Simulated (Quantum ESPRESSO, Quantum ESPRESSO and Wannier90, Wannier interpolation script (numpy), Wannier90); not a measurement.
# MnPt3: cost and accuracy of the Hall conductivities

Cheaper and tighter settings are run for MnPt3. Which results move, and what do they cost?

Method: PBE, plane waves, spinors with spin–orbit coupling; Wannier interpolation, in Quantum ESPRESSO and Wannier90.

This is a report of a sequence of runs, with most program output left out.

**1. The starting structure**

Symmetry: Pm-3m, No. 221, cubic system. The conventional cell has a = 3.900 Å, b = 3.900 Å, c = 3.900 Å, α = 90.00°, β = 90.00°, γ = 90.00°. Nearest to Mn lie 12 Pt at 2.76 Å. Nearest to Pt lie 4 Mn at 2.76 Å and 8 Pt at 2.76 Å. Farther neighbours are not listed.

Structure file:

```cif
data_structure
_symmetry_space_group_name_H-M 'P 1'
_symmetry_Int_Tables_number 1
_cell_length_a 3.9000
_cell_length_b 3.9000
_cell_length_c 3.9000
_cell_angle_alpha 90.000
_cell_angle_beta 90.000
_cell_angle_gamma 90.000
_cell_volume 59.32
loop_
_atom_site_label
_atom_site_type_symbol
_atom_site_fract_x
_atom_site_fract_y
_atom_site_fract_z
_atom_site_occupancy
Mn1 Mn 0.00000 0.00000 0.00000 1
Pt2 Pt 0.00000 0.50000 0.50000 1
Pt3 Pt 0.50000 0.00000 0.50000 1
Pt4 Pt 0.50000 0.50000 0.00000 1
```

The cell is taken from the Crystallography Open Database. 

**2. Self-consistent run, Quantum ESPRESSO**

Anomalous and spin Hall currents need spin–orbit coupling here, so the states are spinors from the start. The run fixes the density and the energy scale for the windows of the Wannier step. With the coupling on, the direction of the moments lowers the symmetry and decides which components may be finite.

Starting order: parallel moments, majority spin along (0.00, 0.00, 1.00).

Input file scf.in:

```
&control
  calculation = 'scf', prefix = 'w', outdir = './tmp', pseudo_dir = './pseudo'
/
&system
  ibrav = 0, nat = 4, ntyp = 2
  ecutwfc = 72
  occupations = 'smearing', smearing = 'fd', degauss = 0.003675
  nbnd = 107
  noncolin = .true., lspinorb = .true.
  starting_magnetization(1) = 0.350, angle1(1) = 0.0000, angle2(1) = 0.0000
/
&electrons
  conv_thr = 1e-09, mixing_beta = 0.4, mixing_mode = 'plain', electron_maxstep = 100
/
CELL_PARAMETERS angstrom
 3.90000000 0.00000000 0.00000000
 0.00000000 3.90000000 0.00000000
 0.00000000 0.00000000 3.90000000
ATOMIC_SPECIES
 Mn 1.0 Mn.upf
 Pt 1.0 Pt.upf
ATOMIC_POSITIONS crystal
 Mn 0.00000000 0.00000000 0.00000000
 Pt 0.00000000 0.50000000 0.50000000
 Pt 0.50000000 0.00000000 0.50000000
 Pt 0.50000000 0.50000000 0.00000000
K_POINTS automatic
 5 5 5 0 0 0
```

The run is started by

```console
> OMP_NUM_THREADS=1 mpirun -n 8 pw.x -nk 8 -in scf.in > scf.out
```

Wall time 69 s (8 MPI ranks of Arm Neoverse V2, shared host).

Numbers from this step:

| Item | Value |
| --- | --- |
| Fermi energy | 21.65 eV |
| magnetization | 0, 0, 4.13 μB |
| absolute magnetization | 4.41 μB |

The run ends ferromagnetic, in the typed pattern.

**3. Non-self-consistent run**

This interface needs every point of a uniform mesh, without symmetry, and many empty states for the outer window.

Input file nscf.in:

```
&control
  calculation = 'nscf', prefix = 'w', outdir = './tmp', pseudo_dir = './pseudo', verbosity = 'low'
/
&system
  ibrav = 0, nat = 4, ntyp = 2
  ecutwfc = 72
  occupations = 'smearing', smearing = 'fd', degauss = 0.003675
  nbnd = 178
  noncolin = .true., lspinorb = .true.
  starting_magnetization(1) = 0.350, angle1(1) = 0.0000, angle2(1) = 0.0000
  nosym = .true., noinv = .true.
/
&electrons
  conv_thr = 1e-09, mixing_beta = 0.4, mixing_mode = 'plain', electron_maxstep = 100, diago_full_acc = .true.
/
CELL_PARAMETERS angstrom
 3.90000000 0.00000000 0.00000000
 0.00000000 3.90000000 0.00000000
 0.00000000 0.00000000 3.90000000
ATOMIC_SPECIES
 Mn 1.0 Mn.upf
 Pt 1.0 Pt.upf
ATOMIC_POSITIONS crystal
 Mn 0.00000000 0.00000000 0.00000000
 Pt 0.00000000 0.50000000 0.50000000
 Pt 0.50000000 0.00000000 0.50000000
 Pt 0.50000000 0.50000000 0.00000000
K_POINTS crystal
27
 0.0000000000 0.0000000000 0.0000000000 0.03703704
 0.0000000000 0.0000000000 0.3333333333 0.03703704
 0.0000000000 0.0000000000 0.6666666667 0.03703704
 ... (the rest of the uniform mesh)
```

The run is started by

```console
> OMP_NUM_THREADS=1 mpirun -n 8 pw.x -nk 8 -in nscf.in > nscf.out
```

The job ended after 2.3 min (8 MPI ranks).

**4. Overlaps, projections and spin matrices**

Overlaps between neighbouring points give spreads and the position operator; the spin matrices serve the spin current.

Input file pw2wan.in:

```
&inputpp
  outdir = './tmp', prefix = 'w', seedname = 'w'
  write_mmn = .true., write_amn = .true., write_spn = .true., spn_formatted = .true.
/
```

The run is started by

```console
> OMP_NUM_THREADS=1 mpirun -n 8 pw2wannier90.x -in pw2wan.in > pw2wannier90.out
```

The job ended after 17 s (8 MPI ranks).

**5. Wannier90**

The subspace is chosen for smoothness across the zone with the frozen states kept; with no localisation steps the functions are the projections of the trial orbitals on that subspace.

Input file w.win:

```
num_wann = 72
num_bands = 146
exclude_bands = 1-32
dis_win_max = 64.55
dis_froz_max = 23.65
dis_num_iter = 100
dis_conv_tol = 1e-7
dis_mix_ratio = 0.8
num_iter = 0
conv_tol = 1e-6
conv_window = 4
num_print_cycles = 50
guiding_centres = true
spinors = true
spn_formatted = true
write_u_matrices = true
begin projections
f=0.000000,0.000000,0.000000:s;p;d
f=0.000000,0.500000,0.500000:s;p;d
f=0.500000,0.000000,0.500000:s;p;d
f=0.500000,0.500000,0.000000:s;p;d
end projections
begin unit_cell_cart
ang
 3.90000000 0.00000000 0.00000000
 0.00000000 3.90000000 0.00000000
 0.00000000 0.00000000 3.90000000
end unit_cell_cart
begin atoms_frac
Mn 0.00000000 0.00000000 0.00000000
Pt 0.00000000 0.50000000 0.50000000
Pt 0.50000000 0.00000000 0.50000000
Pt 0.50000000 0.50000000 0.00000000
end atoms_frac
mp_grid = 3 3 3
begin kpoints
 0.0000000000 0.0000000000 0.0000000000
 0.0000000000 0.0000000000 0.3333333333
 0.0000000000 0.0000000000 0.6666666667
 ... (the rest of the uniform mesh)
end kpoints
```

The run is started by

```console
> OMP_NUM_THREADS=1 mpirun -n 8 wannier90.x w > wannier90.out
```

Read from the output:

| Item | Value |
| --- | --- |
| gauge-invariant spread | 51.67 Å² |
| diagonal spread | 3.57e-4 Å² |
| off-diagonal spread | 37.22 Å² |
| total spread | 88.89 Å² |

Interpolated by postw90 (geninterp) along a path through the zone, the model misses the run's bands near the Fermi energy by 39 meV r.m.s. (425 meV at most).

**6. Sums over the zone**

Now the model is summed over the zone. Several meshes show the convergence; the finer ones use the symmetry of the state to skip equivalent points.

A script takes Wannier90's subspace and gauge as they are, with no iterations of its own, and reads the exact spin matrices. Pairs of states closer than 0.02 eV are damped in the spin and orbital sums (the key broadening serves the optics alone). Meshes are rounded to multiples of the Wannier mesh, and the results are averaged over the point group, which imposes its zeros and equalities. The key l_leaves_out drops the listed p shells from the orbital operator. Vectors are given as (σ_yz, σ_zx, σ_xy). The axis is that of the majority spin, which the programs print as a positive magnetization (up less down electrons); the magnetic moment of electrons points against their spin, so papers that count along it give the other sign.

Input file berry.in:

```
seed = w
model = wannier90
reduce_mesh = true
fermi_energy = 21.64505
temperature = 300
threads = 8
electrons = 37
moments = -0.000 0.000 3.751  -0.000 0.000 0.131  0.000 0.000 0.131  -0.000 -0.000 0.123
meshes = 24 24 24  54 54 54  81 81 81
outer_window = 11.66 64.55
frozen_window = 11.66 23.65
l_leaves_out = 2 5 8 11  # p shells of the metals
broadening = 0.1
plane = -0.5 -0.5 -0.0  1 0 0  0 1 0
plane_points = 61
node_window = 0.2
node_mesh = 10
```

The run is started by

```console
> python berry.py berry.in
```

Wall time 3.3 min (8 threads); peak memory 0.78 GiB.

The model misses the run's bands near the Fermi energy by more than 50 meV r.m.s. or 400 meV, so its sums are not taken as properties.

Read from the output:

```yaml
least_singular_value_of_the_projections: 0.1414
miss_along_the_path_near_the_fermi_energy_r_m_s: 0.0387 eV
miss_along_the_path_near_the_fermi_energy_largest: 0.4251 eV
```

**7. Self-consistent run, Quantum ESPRESSO**

The chain is run anew with the cutoff, the self-consistent mesh, the Wannier mesh and the top of the frozen window raised together, so their effects aren't told apart.

Starting order: parallel moments, majority spin along (0.00, 0.00, 1.00).

Edit scf.in of step 2 so:

```diff
@@ -5,3 +5,3 @@
   ibrav = 0, nat = 4, ntyp = 2
-  ecutwfc = 72
+  ecutwfc = 82
   occupations = 'smearing', smearing = 'fd', degauss = 0.003675
@@ -27,2 +27,2 @@
 K_POINTS automatic
- 5 5 5 0 0 0
+ 6 6 6 0 0 0
```

The run is started by

```console
> OMP_NUM_THREADS=1 mpirun -n 8 pw.x -nk 8 -in scf.in > scf.out
```

Wall time 2.6 min (8 MPI ranks).

Read from the output:

```yaml
fermi_energy: 21.71 eV
magnetization: 0, 0, 4.13 μB
absolute_magnetization: 4.38 μB
```

The run ends ferromagnetic, in the typed pattern.

Against the run before, the free energy moves by -70 meV an atom.

**8. Wannier90**

Wannier90 is run for this member, with no localisation steps.

Edit w.win of step 5 so:

```diff
@@ -4,3 +4,3 @@
 dis_win_max = 64.55
-dis_froz_max = 23.65
+dis_froz_max = 24.71
 dis_num_iter = 100
@@ -34,7 +34,7 @@
 end atoms_frac
-mp_grid = 3 3 3
+mp_grid = 4 4 4
 begin kpoints
  0.0000000000 0.0000000000 0.0000000000
- 0.0000000000 0.0000000000 0.3333333333
- 0.0000000000 0.0000000000 0.6666666667
+ 0.0000000000 0.0000000000 0.2500000000
+ 0.0000000000 0.0000000000 0.5000000000
  ... (the rest of the uniform mesh)
```

The run is started by

```console
> OMP_NUM_THREADS=1 mpirun -n 8 wannier90.x w > wannier90.out
```

Wannier90's subspace iteration was stopped at its cap, which is common practice; the check of the interpolation is the first test of the model.

Read from the output:

* gauge-invariant spread: 53.58 Å²
* diagonal spread: 6.70e-4 Å²
* off-diagonal spread: 39.79 Å²
* total spread: 93.37 Å²

Interpolated by postw90 (geninterp) along a path through the zone, the model misses the run's bands near the Fermi energy by 4.1 meV r.m.s. (24 meV at most).

**9. Interpolation on dense meshes**

The same sums are made on Wannier90's model.

Input file berry.in:

```
seed = w
model = wannier90
reduce_mesh = true
fermi_energy = 21.71210
temperature = 300
threads = 8
electrons = 37
moments = 0.000 -0.000 3.774  -0.000 0.000 0.115  -0.000 0.000 0.115  -0.000 -0.000 0.113
meshes = 24 24 24  52 52 52  80 80 80
outer_window = 11.66 64.55
frozen_window = 11.66 24.71
l_leaves_out = 2 5 8 11  # p shells of the metals
broadening = 0.1
plane = -0.5 -0.5 -0.0  1 0 0  0 1 0
plane_points = 61
node_window = 0.2
node_mesh = 10
```

The run is started by

```console
> python berry.py berry.in
```

Run time: 3.1 min. Hardware: 8 threads; peak memory 0.99 GiB.

Counting electrons on the dense mesh moves the Fermi energy by -33 meV from the typed one; the mesh and smearing of the self-consistent run and the miss of the model all enter. All sums of the script use the moved value.

The model follows the run's bands within 1.5 eV of the Fermi energy to 4.1 meV r.m.s. and 24 meV at worst, inside the 50 and 400 meV that were set as limits.

On the meshes from coarse to fine the Hall conductivity along the spin axis at 300 K reads -1439, -1421 and -1372 S/cm. The last step changes it by about 4 %.

On the meshes from coarse to fine the spin Hall component z:xy at 300 K reads 844, 816 and 810 (hbar/e) S/cm. The last step changes it by under 1 %, so at the Fermi energy the sum has settled for this model.

**10. Self-consistent run, Quantum ESPRESSO**

Starting order: parallel moments, majority spin along (0.00, 0.00, 1.00).

Edit scf.in of step 7 so:

```diff
@@ -5,3 +5,3 @@
   ibrav = 0, nat = 4, ntyp = 2
-  ecutwfc = 82
+  ecutwfc = 96
   occupations = 'smearing', smearing = 'fd', degauss = 0.003675
@@ -27,2 +27,2 @@
 K_POINTS automatic
- 6 6 6 0 0 0
+ 7 7 7 0 0 0
```

The run is started by

```console
> OMP_NUM_THREADS=1 mpirun -n 8 pw.x -nk 8 -in scf.in > scf.out
```

It took 3 min on 8 MPI ranks.

Read from the output:

- Fermi energy: 21.70 eV
- magnetization: 0, 0, 4.21 μB
- absolute magnetization: 4.47 μB

The run ends ferromagnetic, in the typed pattern.

Against the run before, the free energy moves by -16 meV an atom.

**11. Wannier90**

Edit w.win of step 8 so:

```diff
@@ -3,4 +3,4 @@
 exclude_bands = 1-32
-dis_win_max = 64.55
-dis_froz_max = 24.71
+dis_win_max = 64.54
+dis_froz_max = 25.7
 dis_num_iter = 100
@@ -34,7 +34,7 @@
 end atoms_frac
-mp_grid = 4 4 4
+mp_grid = 5 5 5
 begin kpoints
  0.0000000000 0.0000000000 0.0000000000
- 0.0000000000 0.0000000000 0.2500000000
- 0.0000000000 0.0000000000 0.5000000000
+ 0.0000000000 0.0000000000 0.2000000000
+ 0.0000000000 0.0000000000 0.4000000000
  ... (the rest of the uniform mesh)
```

The run is started by

```console
> OMP_NUM_THREADS=1 mpirun -n 8 wannier90.x w > wannier90.out
```

Wannier90's subspace iteration was stopped at its cap, which is common practice; the check of the interpolation is the first test of the model.

This step gave:

* gauge-invariant spread: 55.16 Å²
* diagonal spread: 5.68e-4 Å²
* off-diagonal spread: 41.34 Å²
* total spread: 96.50 Å²

Interpolated by postw90 (geninterp) along a path through the zone, the model misses the run's bands near the Fermi energy by 4.7 meV r.m.s. (64 meV at most).

**12. Sums over the zone**

Input file berry.in:

```
seed = w
model = wannier90
reduce_mesh = true
fermi_energy = 21.70416
temperature = 300
threads = 8
electrons = 37
moments = 0.000 0.000 3.776  -0.000 0.000 0.145  -0.000 -0.000 0.145  -0.000 0.000 0.143
meshes = 25 25 25  55 55 55  80 80 80
outer_window = 11.66 64.54
frozen_window = 11.66 25.7
l_leaves_out = 2 5 8 11  # p shells of the metals
broadening = 0.1
plane = -0.5 -0.5 -0.0  1 0 0  0 1 0
plane_points = 61
node_window = 0.2
node_mesh = 10
```

The run is started by

```console
> python berry.py berry.in
```

Run time: 4.1 min. Hardware: 8 threads; peak memory 2 GiB.

Counting electrons on the dense mesh moves the Fermi energy by -32 meV from the typed one; the mesh and smearing of the self-consistent run and the miss of the model all enter. All sums of the script use the moved value.

The model follows the run's bands within 1.5 eV of the Fermi energy to 4.7 meV r.m.s. and 64 meV at worst, inside the 50 and 400 meV that were set as limits.

On the meshes from coarse to fine the Hall conductivity along the spin axis at 300 K reads -1357, -1355 and -1438 S/cm. The last step changes it by about 6 %.

On the meshes from coarse to fine the spin Hall component z:xy at 300 K reads 783, 801 and 804 (hbar/e) S/cm. The last step changes it by under 1 %, so at the Fermi energy the sum has settled for this model.

**13. The runs together**

```tsv
run	Hall conductivity along the spin axis (S/cm)	spin Hall conductivity ((hbar/e) S/cm)	miss along the path near the Fermi energy, r.m.s. (eV)
1115.7 eV, SCF 6×6×6, Wannier 4×4×4	-1372	810	0.0041
1306.1 eV, SCF 7×7×7, Wannier 5×5×5	-1438	804	0.0047
```

The runs together. The anomalous Hall conductivity by shift of the Fermi energy, zero at the neutral filling:

```tsv
shift of the Fermi energy (eV)	1115.7 eV, SCF 6×6×6, Wannier 4×4×4 (S/cm)	1306.1 eV, SCF 7×7×7, Wannier 5×5×5 (S/cm)
-1.50	1347	1373
-1.40	691	855
-1.35	487	595
-1.25	368	441
-1.20	148	255
-1.10	-312	-271
-1.00	-871	-896
-0.95	-894	-942
-0.85	-1030	-1092
-0.75	-1040	-1106
-0.70	-983	-1064
-0.60	-1226	-1304
-0.55	-1548	-1639
-0.45	-2186	-2154
-0.35	-2244	-2239
-0.30	-2224	-2281
-0.20	-2145	-2257
-0.10	-1801	-1889
-0.05	-1563	-1636
0.00	-1372	-1438
0.05	-1244	-1343
0.10	-1000	-1028
0.20	-741	-736
0.30	-808	-833
0.35	-751	-747
0.45	-528	-498
0.55	-321	-314
0.60	-256	-246
0.70	-300	-289
0.75	-339	-318
0.85	-366	-329
0.95	-356	-360
1.00	-317	-333
1.10	-280	-280
1.20	-221	-263
1.25	-110	-203
1.35	68.6	98.2
1.40	-44.5	51.5
1.50	226	153
```

**14. Results**

```yaml
hall_conductivity_along_the_spin_axis_1115p7_ev_scf_6x6x6_wannier_4x4x4: -1372 S/cm
hall_conductivity_along_the_spin_axis_1306p1_ev_scf_7x7x7_wannier_5x5x5: -1438 S/cm
```

Runs whose values don't stand are left out. From the first to the last of the runs compared the Hall conductivity along the spin axis goes from -1372 to -1438 S/cm; the last two runs differ by about 66, less than the last mesh step of their own sums (83), so at the Fermi energy no effect of these settings is shown. The spin Hall value goes 810 → 804. The net moment goes 4.13 → 4.21 μB, and the miss along the path 4.1 → 4.7 meV. Only the intrinsic part is computed; wherever there are carriers, scattering adds side-jump and skew parts of either sign. The typed magnetic state was kept; it was not shown to be the lowest, and a real sample may order otherwise.

[Logs and program files are shortened in this print: banners, set-up blocks, solver, clock and traceback lines can be left out without a mark of their own.]

[Logs are printed without paths, hosts, clocks, repeated set-up lines and the standing remarks that a program may print on its own settings, such as how far it seeks lower states.]

[Hosts, paths, dates, database ids (printed as entryN), source tags and the programs' standing remarks are cut or masked in the printed files.]

[Where a cell is said to come from a database of computed structures, the database is the Materials Project.]

[Lattice constants of own cells that a recipe calls measured were typed without a cited source.]

[This study's Quantum ESPRESSO runs used version 7.5.]
